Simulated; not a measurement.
# V_C (site 1) in SiC (P6_3mc), charge +2

One charge state (+2) of a vacancy in SiC (P6_3mc), run in a cell of 108 host atoms with 1 C taken out.

Program: an electronic-structure code. Level of theory: plane-wave PAW DFT, r2SCAN; relaxation and single points of a defect supercell at fixed charge in a uniform background. Results are calculated unless marked as measured.

## 1. The starting structure

The cell holds 107 atoms: 54 Si and 53 C. Cell: a = 9.097 Å, b = 9.097 Å, c = 14.881 Å, α = 90.0°, β = 90.0°, γ = 120.0°. It derives from SiC (space group P6_3mc). Nearest the centre at fractional (0.556, 0.444, 0.542): Si88 at 1.86 Å, Si53 at 1.86 Å, Si100 at 1.86 Å, Si51 at 1.86 Å, C47 at 3.03 Å, C94 at 3.03 Å, C11 at 3.03 Å, C106 at 3.03 Å. The cell carries charge +2.

Known beforehand: the electronic dielectric constant, (7.09, 7.09, 7.35), and the static one, (10.43, 10.43, 10.95), computed on the host (DFPT, PBEsol, on the r2SCAN cell), and a cell off the functional's own equilibrium shifts the ionic part.

The relaxed host is scaled by −1.5 % along all axes; the dielectric constants are those of the unstrained host.

The cell's shortest repeat is 9.1 Å.

## 2. Relaxation, r2SCAN

Each atom starts 0.05 Å or so off its site in a random direction: a symmetric start keeps its symmetry, and would miss off-centre moves and Jahn–Teller distortions. Forces are taken at one point at (¼, ¼, ¼). The cell holds 2 electrons fewer than the neutral one, with a uniform background that keeps it neutral on the whole.

File qp2.relax/input.yaml:

```yaml
crystal:
  lattice:
    - [3.032485, 0.0, 0.0]
    - [-1.5162425, 2.62620905, 0.0]
    - [0.0, 0.0, 14.88124644]
  atoms:
    - { symbol: Si, position: [0.33333333, 0.66666667, 0.8329854] }
    - { symbol: Si, position: [0.66666667, 0.33333333, 0.3329854] }
    - { symbol: Si, position: [0.66666667, 0.33333333, 0.66650102] }
    - { symbol: Si, position: [0.33333333, 0.66666667, 0.16650102] }
    - { symbol: Si, position: [0.0, 0.0, 0.49972248] }
    - { symbol: Si, position: [0.0, 0.0, 0.99972248] }
    - { symbol: C, position: [0.0, 0.0, 0.87436694] }
    - { symbol: C, position: [0.0, 0.0, 0.37436694] }
    - { symbol: C, position: [0.33333333, 0.66666667, 0.70799668] }
    - { symbol: C, position: [0.66666667, 0.33333333, 0.20799668] }
    - { symbol: C, position: [0.66666667, 0.33333333, 0.54152848] }
    - { symbol: C, position: [0.33333333, 0.66666667, 0.04152848] }
  supercell: [3, 3, 1]
  defects: [{ vacancy: 58 }]
total_charge: 2
basis:
  ecutwfc: 500
  xc_grid: 2
hamiltonian:
  xc: r2scan
  pseudopotentials: { kind: paw, paw: { folder: soft_1 } }
kpoints:
  mp_grid: { grid: [1, 1, 1], shift: [0.25, 0.25, 0.25] }
scf:
  occupations: { method: fixed }
  max_iter: 80
output:
  forces: true
  charged_corrections:
    epsilon: [7.09, 7.09, 7.35]
    static_epsilon: [10.43, 10.43, 10.95]
relax:
  f_tol: 0.02
  max_steps: 80
  random_displacement: { amplitude: 0.05, seed: 2497 }
checkpoint:
  write: "../qp2.relax.run"
  compress: false
  write_wavefunctions: true
  write_every: 100000
```

The run is started by

```console
dft run input.yaml --threads 4 --pin off --max-ram 15073MiB --backend cpu --events-out ev --progress --plain --runs-dir out
```

Numbers of over 12 decimals in the logs are rounded to 6 here.

Output:

```text
[... repeated set-up lines and file paths are left out, and long positions are rounded to six places ...]
Engine: dft, aarch64-unknown-linux-gnu
Pseudopotentials: kind: paw
Pseudopotential: Si, paw, valence charge 4, recommended cutoff 500 eV (meta_gga), soft_1/Si.paw
Pseudopotential: C, paw, valence charge 4, recommended cutoff 500 eV (meta_gga), soft_1/C.paw
Functional definition: r2SCAN
  parameter k0 = 0.174
  parameter k1 = 0.065
  parameter a1 = 4.9479
  exchange = r2scan_x(k0 = k0, k1 = k1, a1 = a1)
  correlation = r2scan_c
Crystal: 107 atoms, lattice volume = 1066.620 Å³
Basis set: ecut = 500 eV, 27187 PW (Γ), exchange–correlation on 144×144×240 points (8 copies of the dense FFT grid, shifted against one another)
Bands: 320, of which v1, the nominal top of the filled ones, is band 213 counted from 1 (212 counted from 0)
Symmetry: 1 space group operations
k-points: 1
Non-local potential: Si, projectors of the file, l = 0: 2, l = 1: 2, l = 2: 1
Non-local potential: C, projectors of the file, l = 0: 2, l = 1: 2, l = 2: 1
PAW form: soft (Blöchl's): semilocal exchange-correlation on the pseudo side does not see the compensation charge
PAW frozen core: Si, regenerated for the run's functional (the file was generated under x = pbe(κ = 0.804, μ = 0.219515), c = pbe(β = 0.066725))
PAW frozen core: C, regenerated for the run's functional (the file was generated under x = pbe(κ = 0.804, μ = 0.219515), c = pbe(β = 0.066725))
PAW one-centre angular grid: Si, 302 points (default); XC on 160 Gauss nodes
PAW one-centre angular grid: C, 302 points (default); XC on 219 of its mesh's 2255 points in the sphere
Initial density: superposition of atomic densities (chi_scale 0.1, normalization cell, long waves kept (reshape's long-wave potential 0.13 eV rms))
Initial wavefunctions: pseudopotential atomic-orbital guess
Functional: x = r2scan, c = r2scan; τ floored in thin density (d = 2e-4 eV/Å³)
SCF iter   1: F=—  HF=-47963.694314 eV  |F-HF|=—  |Δ(HF+E_count)|=         —  Δρ=1.43e-1  dr2=2.71e2  dr2_τ=3.04e1  ethr=3.10e-3  ⟨swp⟩=5.0  Hψ=1101  notcnv=0  defer=104
preconditioner: auto → Resta (q_TF=auto, 2.341 Å⁻¹)  ε∞=3.8  [insulator: Δε(μ)=3.468 eV  Ē_g=14.008 eV  n_scr=244 (ndim 8)  ℏωp=23.5 eV  f_vac=0.000  ε∞_Penn≈3.8]
SCF iter   2: F=—  HF=-47894.644892 eV  |F-HF|=—  |Δ(HF+E_count)|=    6.90e1  Δρ=5.17e-2  dr2=2.72e1  dr2_τ=3.10e0  ethr=3.10e-3  ⟨swp⟩=4.0  Hψ=677  notcnv=0  defer=104
SCF iter   3: F=—  HF=-47895.849422 eV  |F-HF|=—  |Δ(HF+E_count)|=    1.20e0  Δρ=1.91e-2  dr2=2.55e0  dr2_τ=8.82e-2  ethr=3.10e-3  ⟨swp⟩=3.0  Hψ=430  notcnv=0  defer=104
SCF iter   4: F=—  HF=-47896.391333 eV  |F-HF|=—  |Δ(HF+E_count)|=   5.42e-1  Δρ=1.94e-3  dr2=5.93e-2  dr2_τ=3.24e-3  ethr=5.99e-4  ⟨swp⟩=3.0  Hψ=436  notcnv=0  defer=105
SCF iter   5: F=—  HF=-47896.387686 eV  |F-HF|=—  |Δ(HF+E_count)|=   3.65e-3  Δρ=5.54e-4  dr2=6.08e-3  dr2_τ=1.83e-4  ethr=1.39e-5  ⟨swp⟩=3.0  Hψ=385  notcnv=0  defer=105
SCF iter   6: F=—  HF=-47896.387732 eV  |F-HF|=—  |Δ(HF+E_count)|=   4.65e-5  Δρ=1.57e-4  dr2=2.73e-4  dr2_τ=2.00e-5  ethr=1.43e-6  ⟨swp⟩=3.0  Hψ=490  notcnv=0  defer=105
SCF iter   7: F=—  HF=-47896.387805 eV  |F-HF|=—  |Δ(HF+E_count)|=   7.29e-5  Δρ=4.90e-5  dr2=4.07e-5  dr2_τ=2.38e-6  ethr=6.40e-8  ⟨swp⟩=2.0  Hψ=423  notcnv=0  defer=105
SCF iter   8: F=-47896.387805 eV  HF=-47896.387805 eV  |F-HF|=2.75e-7  |Δ(HF+E_count)|=   1.23e-7  Δρ=1.01e-5  dr2=1.22e-6  dr2_τ=1.17e-7  ethr=2.35e-9  ⟨swp⟩=4.0  Hψ=954  notcnv=0
SCF 1 converged in 8 iterations: F = -47896.387805 eV  dr2 = 1.22e-6
  greatest PAW one-centre occupation: 0.676 electrons in one spin orbital (limit 2), on the C atom at site 44 (counted from 0), in its partial waves of l = 0
relax step   1: F+E_penalty+E_count = -47896.38780475 eV  Δ(F+E_penalty+E_count) = +0.000e0 eV  max|allowed force component| = 3.003e0 eV/Å  Δτ_max = 0.0000 Å  (8 SCF iters, dr2 threshold 1.00e-5 eV, accepted)
[... the SCF cycles and remarks between the steps are left out from here to the last step ...]
relax step   2: F+E_penalty+E_count = -47899.66415222 eV  Δ(F+E_penalty+E_count) = -3.276e0 eV  max|allowed force component| = 1.428e0 eV/Å  Δτ_max = 0.1190 Å  (6 SCF iters, dr2 threshold 1.00e-4 eV, accepted)
relax step   3: F+E_penalty+E_count = -47900.72845468 eV  Δ(F+E_penalty+E_count) = -1.064e0 eV  max|allowed force component| = 1.165e-1 eV/Å  Δτ_max = 0.0537 Å  (5 SCF iters, dr2 threshold 1.00e-4 eV, accepted)
relax step   4: F+E_penalty+E_count = -47900.73030465 eV  Δ(F+E_penalty+E_count) = -1.850e-3 eV  max|allowed force component| = 8.770e-2 eV/Å  Δτ_max = 0.0140 Å  (5 SCF iters, dr2 threshold 8.48e-7 eV, accepted)
relax step   5: F+E_penalty+E_count = -47900.73043233 eV  Δ(F+E_penalty+E_count) = -1.277e-4 eV  max|allowed force component| = 1.271e-1 eV/Å  Δτ_max = 0.0093 Å  (5 SCF iters, dr2 threshold 4.81e-7 eV, accepted)
relax step   6: F+E_penalty+E_count = -47900.73324180 eV  Δ(F+E_penalty+E_count) = -2.809e-3 eV  max|allowed force component| = 1.237e-2 eV/Å  Δτ_max = 0.0064 Å  (4 SCF iters, dr2 threshold 9.15e-6 eV, accepted)
iter 1 solved again at ethr=2.82e-10 eV; its pass at ethr=3.10e-3 eV (dr2=1.20e-6 eV) is discarded
SCF iter   1: F=—  HF=-47900.733241 eV  |F-HF|=—  |Δ(HF+E_count)|=         —  Δρ=1.36e-5  dr2=1.20e-6  dr2_τ=6.16e-8  ethr=2.82e-10  ⟨swp⟩=1.0  Hψ=722  notcnv=0  defer=105
SCF iter   2: F=—  HF=-47900.733242 eV  |F-HF|=—  |Δ(HF+E_count)|=   4.78e-7  Δρ=8.22e-6  dr2=4.17e-7  dr2_τ=1.13e-8  ethr=2.82e-10  ⟨swp⟩=2.0  Hψ=413  notcnv=0  defer=105
SCF iter   3: F=-47900.733242 eV  HF=-47900.733242 eV  |F-HF|=2.76e-10  |Δ(HF+E_count)|=   3.43e-7  Δρ=1.23e-6  dr2=1.87e-8  dr2_τ=2.81e-9  ethr=2.35e-11  ⟨swp⟩=3.0  Hψ=918  notcnv=0
SCF 7 converged in 3 iterations: F = -47900.733242 eV  dr2 = 1.87e-8
relax step   7: F+E_penalty+E_count = -47900.73324204 eV  Δ(F+E_penalty+E_count) = -2.396e-7 eV  max|allowed force component| = 1.230e-2 eV/Å  Δτ_max = 0.0000 Å  (3 SCF iters, accepted)
NSCF: frozen V_eff on 1 k-points
the band table was solved once a step of the walk had ended and its energy, with any forces and stress, was formed, with the checks that follow a solve (1748 applications of the Hamiltonian). They found nothing against the state; [...]
iter 1 solved again at ethr=4.40e-12 eV; its pass at ethr=3.10e-3 eV (dr2=1.87e-8 eV) is discarded
SCF iter   1: F=—  HF=-47900.733242 eV  |F-HF|=—  |Δ(HF+E_count)|=         —  Δρ=1.23e-6  dr2=1.87e-8  dr2_τ=2.81e-9  ethr=4.40e-12  ⟨swp⟩=1.0  Hψ=888  notcnv=0
SCF iter   2: F=-47900.733242 eV  HF=-47900.733242 eV  |F-HF|=3.37e-9  |Δ(HF+E_count)|=   3.97e-9  Δρ=7.05e-7  dr2=4.10e-9  dr2_τ=1.66e-10  ethr=4.40e-12  ⟨swp⟩=3.0  Hψ=734  notcnv=0
SCF 8 converged in 2 iterations: F = -47900.733242 eV  dr2 = 4.10e-9
NSCF: frozen V_eff on 1 k-points
the band table was solved once a step of the walk had ended and its energy, with any forces and stress, was formed, with the checks that follow a solve (1053 applications of the Hamiltonian). They found nothing against the state; [...]
SCF converged after 2 iterations
Free energy (F): -47900.733242 eV
Harris-Foulkes:  -47900.733242 eV  (|F-HF|=3.37e-9)
Internal energy: -47900.733242 eV  (E = F + TS)
E sigma→0 (E₀):  -47900.733242 eV
Fermi energy:    9.635511 eV
--- Per-component energies (eV) ---
  E_band       = 1510.206076
  E_kinetic    = 7210.897203
  E_local      = -5115.816598  (includes V_loc(G=0)·N_el)
  E_nonlocal   = 2377.257178
  E_hartree    = 1787.520139
  E_xc         = -5451.108367
  E_vxc        = -6324.494203  (∫ρ·V_xc dr)
  E_paw        = -33381.177135  (= ΣΔE_a)
  E_vpaw       = -505.839679  (= ΣTr[D̂ρ^β])
  E_aug_tail   = 0.000760  (compensation charges beyond the density's cutoff)
  E_vtau       = 293.161028  (kinetic-family band-sum trace: ∫τ·v_τ [+ j·A + Jᵃ·Aᵃ] dr)
  E_ewald      = -15322.866019
  E_core_change = -5.440403  (= ΣΔE_core)
  E_smearing   = -0.000000  (= −TS)
  E_closure    = 0.000000  (closes the sum)
  E_deformation_potential = 37.610618  (in the stress; not in F)
  Σ components = -47900.733242   (vs F -47900.733242, Δ=0.00e0)
--- Forces (eV/Å), atoms counted from 1 ---
  atom   1  Si    -0.00267637    -0.00067731     0.00089430
  atom   2  Si    -0.00319574    -0.00277085    -0.00199751
  [... 8 atoms left out ...]
  atom  11  C     -0.00082413     0.00352313    -0.00278793
  [... 11 atoms left out ...]
  atom  23  C      0.01006686     0.00349526     0.00077099
  [... 23 atoms left out ...]
  atom  47  C      0.00140376    -0.00511472    -0.00272627
  [... 3 atoms left out ...]
  atom  51  Si     0.00345713     0.00120142    -0.00167905
  [... 1 atom left out ...]
  atom  53  Si    -0.00964810     0.00398306    -0.01271286
  [... 16 atoms left out ...]
  atom  70  C      0.00042755    -0.00452496     0.00071084
  [... 17 atoms left out ...]
  atom  88  Si    -0.00675485     0.01004838     0.00151198
  [... 5 atoms left out ...]
  atom  94  C      0.00368857     0.00046114    -0.00197798
  [... 5 atoms left out ...]
  atom 100  Si    -0.00117894    -0.00381197    -0.00958490
  [... 5 atoms left out ...]
  atom 106  C     -0.00211246     0.00254293    -0.00097290
  [... 1 atom left out ...]
  max |Σ_I F_I| component: 4.51e-2 eV/Å
--- Charged-cell corrections in eV (Makov–Payne, q = +2.000 e, ε = [10.430, 10.430, 10.950]) ---
  F (periodic)     = -47900.733242  (uncorrected; the corrections below are reported, never added to it)
  E_corr1          = +0.676234  (monopole, q²α_M/2ε̄L, of the cell on which ε is isotropic)
  F Makov-Payne    = -47900.057008  (F + E_corr1; no measured alignment; for a localised charge, not one spread in a band: unchecked)
  no potential alignment in this run, which stands beside a crystal: run the host's input off dft write-host-input, and read the two finished runs by dft place-levels (neither reads a slab, a wire or a sheet, whose cell leaves a vacuum)
--- Band table (eV) ---
  k-point 0: bands = ["-6.2953", "-5.9364", "-5.8243", "-5.7556", [... 312 left out ...] "18.9163", "18.9528", "18.9790", "19.0086"]
--- Relaxed structure (7 steps of the walk, 7 accepted, 0 SCFs on fresh bases) ---
  F+E_penalty+E_count = -47900.73324204 eV   max|allowed force component| = 1.230e-2 eV/Å
  atoms:
    - { symbol: Si, position: [0.110735, 0.221813, 0.833737] }
    - { symbol: Si, position: [0.221270, 0.110057, 0.332256] }
    [... 8 atoms left out ...]
    - { symbol: C, position: [0.223232, 0.112617, 0.542009] }
    [... 11 atoms left out ...]
    - { symbol: C, position: [0.224405, 0.446664, 0.542432] }
    [... 23 atoms left out ...]
    - { symbol: C, position: [0.553496, 0.112178, 0.542282] }
    [... 3 atoms left out ...]
    - { symbol: Si, position: [0.555499, 0.444376, 0.674601] }
    [... 1 atom left out ...]
    - { symbol: Si, position: [0.322434, 0.328733, 0.497292] }
    [... 16 atoms left out ...]
    - { symbol: C, position: [0.553497, 0.775841, 0.542406] }
    [... 17 atoms left out ...]
    - { symbol: Si, position: [0.670419, 0.329743, 0.497765] }
    [... 5 atoms left out ...]
    - { symbol: C, position: [0.888038, 0.446701, 0.542295] }
    [... 5 atoms left out ...]
    - { symbol: Si, position: [0.671331, 0.677793, 0.497218] }
    [... 5 atoms left out ...]
    - { symbol: C, position: [0.887452, 0.776895, 0.542000] }
    [... 1 atom left out ...]
```

The job ended after 3 min (4 threads of Arm Neoverse V2, shared host; peak memory 2.9 GiB).

Step by step:

```tsv
step	energy less that of the first step (eV)	largest force component (eV/Å)
1	0.0000	3.0029
2	-3.2763	1.4281
3	-4.3406	0.1165
4	-4.3425	0.0877
5	-4.3426	0.1271
6	-4.3454	0.0124
7	-4.3454	0.0123
```

The atoms that moved most (Å, from the sites as typed, ahead of the random displacement, the mean shift of all atoms taken out):

```tsv
atom	dx	dy	dz	length
Si51	0.003	-0.003	0.120	0.120
Si100	-0.005	0.085	-0.038	0.093
Si53	-0.075	-0.039	-0.037	0.092
Si88	0.054	-0.031	-0.030	0.069
Si50	-0.004	0.001	-0.025	0.025
C23	0.013	0.015	0.013	0.024
C94	-0.015	0.015	0.011	0.024
Si49	0.008	-0.005	0.022	0.024
```

The largest force component ends at 0.0123 eV/Å, within the tolerance of 0.02 eV/Å. The energy fell by 4.35 eV, counted from the randomly displaced start.

Neighbours of the ideal centre at the end:

```tsv
atom	distance (Å)
Si88	1.922
Si53	1.951
Si100	1.953
Si51	1.980
C47	3.013
C94	3.015
C92	3.020
C45	3.020
C91	3.021
C57	3.021
C11	3.021
C106	3.022
C23	3.023
C70	3.024
C56	3.031
C103	3.032
```

(Part 1 of 2 ends here.)

[Logs are printed without paths, hosts, clocks, repeated set-up lines and the standing remarks that a program may print on its own settings, such as how far it seeks lower states.]

[Hosts, paths, dates, database ids (printed as entryN), source tags and the programs' standing remarks are cut or masked in the printed files.]

[A defect's name tells the site on which it was built; relaxed atoms can leave that site.]

[For some hosts the program warned that the k-mesh of the response run may be too coarse for force constants and the static dielectric constant; such warnings are not shown here.]
